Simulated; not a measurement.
# Magnetic state of NaFeO2 from several starts, part 2 of 2

Aim: find out whether NaFeO2 carries moments, and which collinear order costs least.

Plane-wave spin-polarised DFT; first run at PBEsol with U = 4.5 eV on Fe d; each input names its own settings.

So far, largest site moment (μB): step 2 (start 1: ferro +) 3.96; step 3 (order 2, typed as antiferro q=(1/2,1/2,1/2) +−) 3.95.

## Step 4: Run 3 (antiferro q=(0,1/2,1/2) +−)

Level of this step: PBEsol with U = 4.5 eV on Fe d; plane-wave spin-polarised DFT, collinear, default PAW files, self-consistent single point.

A self-consistent run from these starting moments shows which magnetic state they lead to.

This order needs a doubled cell of 8 atoms.

This run holds the same structure in another cell (a 11.229 → 5.614 Å, b 10.815 → 11.229 Å, α 16.0 → 15.6°, β 15.6 → 27.4°, γ 15.6 → 31.2°).

File input.yaml:

```yaml
crystal:
  lattice:
    - [1.5090029946, 0.8712232851, 5.337054717]
    - [-3.0180059892, 1.7424465702, 10.674109434]
    - [-1.5090029946, -0.8712232851, 10.674109434]
  atoms:
    - { symbol: Na, position: [0.0, 0.0, 0.0] }
    - { symbol: Na, position: [0.0, 0.5, 0.0] }
    - { symbol: Fe, position: [0.5, 0.0, 0.5], spin: 4.0 }
    - { symbol: Fe, position: [0.5, 0.5, 0.5], spin: -4.0 }
    - { symbol: O, position: [0.76513884, 0.0, 0.76513884] }
    - { symbol: O, position: [0.76513884, 0.5, 0.76513884] }
    - { symbol: O, position: [0.23486116, 0.0, 0.23486116] }
    - { symbol: O, position: [0.23486116, 0.5, 0.23486116] }
magnetization:
  spin_polarized: true
kpoints:
  mp_grid: { grid: [10, 5, 10] }
hamiltonian:
  xc: pbesol
  hubbard: { sites: [{ species: Fe, l: d, u_eff: 4.5 }] }
scf:
  occupations: { method: fermi_dirac, width: 0.05 }
  lower_state_search: "off"
checkpoint:
  write: ground.run
  compress: false
  write_wavefunctions: false
  write_every: 100000
```

Launch:

```
$ dft run input.yaml --threads 4 --pin off --max-ram 8192MiB --backend cpu --events-out ev --progress --plain --runs-dir out
```

Numbers of over 12 decimals in the logs are rounded to 6 here.

What it wrote:

```text
[...]
Crystal: 8 atoms, lattice volume = 84.198 Å³
Basis set: ecut = 420 eV, 1643 PW (Γ), FFT grids on a1, a2−a3, −2a1+a3
Bands: 50, of which v1, the nominal top of the filled ones, is band 37 counted from 1 (36 counted from 0)
Symmetry: 4 space group operations
[...]
k-points: 156 of 500
[...]
Starting moments: Σ|m| = 8 μB on 2 of 8 sites
[...]
Per-site moments (μB) at R_I (Å): [(0.0078338, 0.969327), (-0.0078338, 0.969327), (3.938131, 0.848217), (-3.938131, 0.848217), (-0.101207, 0.848217), (0.101207, 0.848217), (-0.101207, 0.848217), (0.101207, 0.848217)]
Free energy (F): -14090.317834 eV
[...]
Internal energy: -14090.317834 eV  (E = F + TS)
E sigma→0 (E₀):  -14090.317834 eV
Fermi energy:    9.751361 eV
[...]
Occupation matrices written to <dir>
[key lines of the parts left out:]
SCF converged after 12 iterations
Magnetization: 0.0000 μB (37.0000 up, 37.0000 down)
```

Elapsed: 27 s, on 4 threads of Arm Neoverse N1, shared host; peak memory 1.2 GiB.

Site moment by atom:

| atom | site moment (μB) |
| --- | --- |
| Na1 | 0.01 |
| Na2 | -0.01 |
| Fe3 | 3.94 |
| Fe4 | -3.94 |
| O5 | -0.10 |
| O6 | 0.10 |
| O7 | -0.10 |
| O8 | 0.10 |

The run ends antiferromagnetic, with moments up to 3.94 μB, 2.16 meV an atom below the first run in free energy.

## Step 5: Order 4, typed as antiferro q=(0,0,1/2) +−

The density is converged from the given moments; the state reached depends on that start.

The cell is doubled to 8 atoms to hold this order.

This run holds the same structure in another cell (b 11.229 → 5.614 Å, c 10.815 → 11.229 Å, α 15.6 → 31.2°, β 27.4 → 31.2°).

input.yaml, the sections that differ from step 4:

```yaml
crystal:
  lattice:
    - [1.5090029946, 0.8712232851, 5.337054717]
    - [-1.5090029946, 0.8712232851, 5.337054717]
    - [0.0, -3.4848931404, 10.674109434]
  atoms:
    - { symbol: Na, position: [0.0, 0.0, 0.0] }
    - { symbol: Na, position: [0.0, 0.0, 0.5] }
    - { symbol: Fe, position: [0.5, 0.5, 0.25], spin: 4.0 }
    - { symbol: Fe, position: [0.5, 0.5, 0.75], spin: -4.0 }
    - { symbol: O, position: [0.76513884, 0.76513884, 0.38256942] }
    - { symbol: O, position: [0.76513884, 0.76513884, 0.88256942] }
    - { symbol: O, position: [0.23486116, 0.23486116, 0.11743058] }
    - { symbol: O, position: [0.23486116, 0.23486116, 0.61743058] }
kpoints:
  mp_grid: { grid: [10, 10, 5] }
# magnetization, hamiltonian, scf, checkpoint: as in step 4
```

What it wrote:

```text
[...]
Crystal: 8 atoms, lattice volume = 84.198 Å³
Basis set: ecut = 420 eV, 1637 PW (Γ), FFT grids on a1−a2, a2, −a1−a2+a3
Bands: 50, of which v1, the nominal top of the filled ones, is band 37 counted from 1 (36 counted from 0)
Symmetry: 4 space group operations
[...]
k-points: 141 of 500
[...]
Starting moments: Σ|m| = 8 μB on 2 of 8 sites
[...]
Per-site moments (μB) at R_I (Å): [(1.3150896042319373e-17, 0.969327), (-1.711826859769447e-17, 0.969327), (3.937777, 0.848217), (-3.937777, 0.848217), (0.100383, 0.848217), (-0.100383, 0.848217), (0.100383, 0.848217), (-0.100383, 0.848217)]
Free energy (F): -14090.319581 eV
[...]
Internal energy: -14090.319581 eV  (E = F + TS)
E sigma→0 (E₀):  -14090.319581 eV
Fermi energy:    9.751646 eV
[...]
Occupation matrices written to <dir>
[key lines of the parts left out:]
SCF converged after 12 iterations
Magnetization: 0.0000 μB (37.0000 up, 37.0000 down)
```

Wall time 23 s (4 threads); peak memory 1.1 GiB.

The run ends antiferromagnetic, with moments up to 3.94 μB, 2.38 meV an atom below the first run in free energy.

## Step 6: Energies of the orders

Lowest of the starts tried; no proof of the ground state. Ranking, by row:

```
                 typed order        final state  order kept  energy over the lowest (meV an atom)  energy (meV a magnetic atom)  largest moment (μB)  net moment (μB a cell)  atoms
    antiferro q=(0,0,1/2) +-  antiferromagnetic         yes                                     0                             0                3.938                       0      8
  antiferro q=(0,1/2,1/2) +-  antiferromagnetic         yes                                 0.218                         0.874                3.938                       0      8
antiferro q=(1/2,1/2,1/2) +-  antiferromagnetic         yes                                 1.854                         7.415                3.954                       0      8
                     ferro +      ferromagnetic         yes                                 2.377                         9.508                3.955                       5      4
```

## Step 7: Check by the couplings

Couplings from a run on the lowest state (constrained moments), the nearest shells, then any above a tenth of the largest J:

```
 pair  distance (Å)  mean J (meV)  range within the shell (meV)
Fe–Fe          3.02         -1.21                          0.92
Fe–Fe          5.23        -0.273                         0.070
Fe–Fe          5.61       -0.0122                             0
Fe–Fe          6.04        -0.712                         0.062
Fe–Fe          6.37       -0.0987                        0.0075
Fe–Fe          7.05       -0.0330                             0
Fe–Fe          7.98        7.8e-4                             0
Fe–Fe          8.24      -0.00169                             0
```

With E = −Σ J e·e over ordered pairs, summed pair by pair out to 11.63 Å, the orders cost (meV a magnetic atom):

```csv
typed order,self-consistent,from the couplings
"antiferro q=(0,0,1/2) +-",0.0,0.0
"antiferro q=(0,1/2,1/2) +-",0.9,-2.5
"antiferro q=(1/2,1/2,1/2) +-",7.4,9.1
ferro +,9.5,11.3
```

## Step 8: Results

```
lowest state found                : antiferromagnetic (typed antiferro q=(0,0,1/2) +−)
largest site moment in that state : 3.94 μB
net moment a cell in that state   : 0 μB
next state                        : antiferromagnetic, 0.874 meV a magnetic atom higher
```

What this shows: Of the runs that finished, the antiferromagnetic state from the start «antiferro q=(0,0,1/2) +−» lies lowest, with moments up to 3.94 μB, 0.87 meV a magnetic atom below the next, another antiferromagnetic state. The two lowest states lie so close that the mesh, the functional or spin–orbit coupling could swap them. The moments on Fe change by no more than 1 % between the orders, so they keep their size. A coupling run on the lowest state with moments reads a negative rotation (-15 meV a cell at q = (0.30, -0.30, 0.00) of its cell, a point of a coarse mesh), so another order, collinear or not, may lie lower; for orders in the ranking the self-consistent energies outweigh this reading. The couplings rank the orders otherwise than the self-consistent runs; why was not tested.

To bear in mind: Only 4 distinct collinear end states were compared; further patterns, canted and longer-period orders are not in the ranking. The cell is a computed entry of a database, at its computed volume; whether it is the phase that this substance takes at low temperature was not checked, so the results belong to this structure alone. The program's own search for lower states was off in the run that this rests on.

[Logs and program files are shortened in this print: banners, set-up blocks, solver, clock and traceback lines can be left out without a mark of their own.]

[Logs are printed without paths, hosts, clocks, repeated set-up lines and the standing remarks that a program may print on its own settings, such as how far it seeks lower states.]

[Hosts, paths, dates, database ids (printed as entryN), source tags and the programs' standing remarks are cut or masked in the printed files.]

[Where a cell is said to come from a database of computed structures, the database is the Materials Project.]
